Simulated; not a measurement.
# Settings and their price: MgAl2C2 (P-3m1) (90 atoms)

The cell holds 90 atoms: 18 Mg, 36 Al and 36 C. Its edges and angles: a = 10.131 Å, b = 10.131 Å, c = 11.634 Å, α = 90.0°, β = 90.0°, γ = 120.0°. It derives from MgAl2C2 (P-3m1), repeated 3×3×2. MgAl2C2, space group P-3m1, structure from the Crystallography Open Database, 3 x 3 x 2 conventional cells; every coordinate displaced by a Gaussian of 0.01 Å.

Geometry: as built.

Reference run: Kohn-Sham DFT, PBE, PAW (set soft_2), plane waves, cutoff 420 eV, k-mesh 2×2×1, fermi-dirac smearing of 0.025 eV.

| Property | Result |
| --- | --- |
| r.m.s. force component | 1.174 eV/Å |
| pressure | 3.045 GPa |
| gap (highest filled to lowest empty level) | 1.681 eV |
| SCF cycles | 7 |
| time | 29 s on 4 threads of Intel Xeon Platinum 8488C (Sapphire Rapids), shared host |

**Question.** The same geometry is run again with each of these changes. How far do the results move, and how long does each run take?
- support functions medium
- support functions low
- support functions medium, radius 3.43 Å
- support functions medium, radius 3.71 Å
- support functions medium, radius 3.95 Å

Differences are against the plane-wave reference (Kohn-Sham DFT, PBE, PAW (set soft_2), plane waves), whose r.m.s. force component is 1.17 eV/Å. Energies are set beside the reference only for runs with its functional, potentials and electron count. Times are for 4 threads of Intel Xeon Platinum 8488C (Sapphire Rapids), shared host. The reference's time includes the DOS, the stress and grids, which some other runs skip.

```csv
run,"Δ force, r.m.s. (meV/Å)",share of r.m.s. force (%),Δ energy (meV/atom),Δ gap (eV),cycles,time,host memory (GiB)
reference,-,-,-,-,7,29 s,5.5
support functions medium,0.227,0.0193,-1.55,0.0011,10,55 s,2.7
support functions low,0.247,0.0211,-1.55,0.0011,9,51 s,2.7
"support functions medium, radius 3.43 Å",0.243,0.0207,-1.55,0.0015,10,52 s,2.6
"support functions medium, radius 3.71 Å",0.185,0.0158,-1.55,7.0e-4,10,58 s,2.9
"support functions medium, radius 3.95 Å",0.149,0.0127,-1.55,3.0e-4,10,75 s,3.2
```

Among numerical settings the force difference runs from 0.15 meV/Å (support functions medium, radius 3.95 Å) to 0.25 meV/Å (support functions low). At 90 atoms the fastest of the runs at a preset level, support functions low, takes roughly 1.8 times the time of plane waves (whose run also made extra analyses, so the like-for-like ratio is larger), in 9 SCF cycles against 7. Differences between support functions and plane waves include what basis error the plane-wave run still has. As the radius goes from 3.43 to 3.95 Å, the force difference goes from 0.24 to 0.15 meV/Å, and the time from 52 s to 75 s. 

[Logs are printed without paths, hosts, clocks, repeated set-up lines and the standing remarks that a program may print on its own settings, such as how far it seeks lower states.]

[Hosts, paths, dates, database ids (printed as entryN), source tags and the programs' standing remarks are cut or masked in the printed files.]
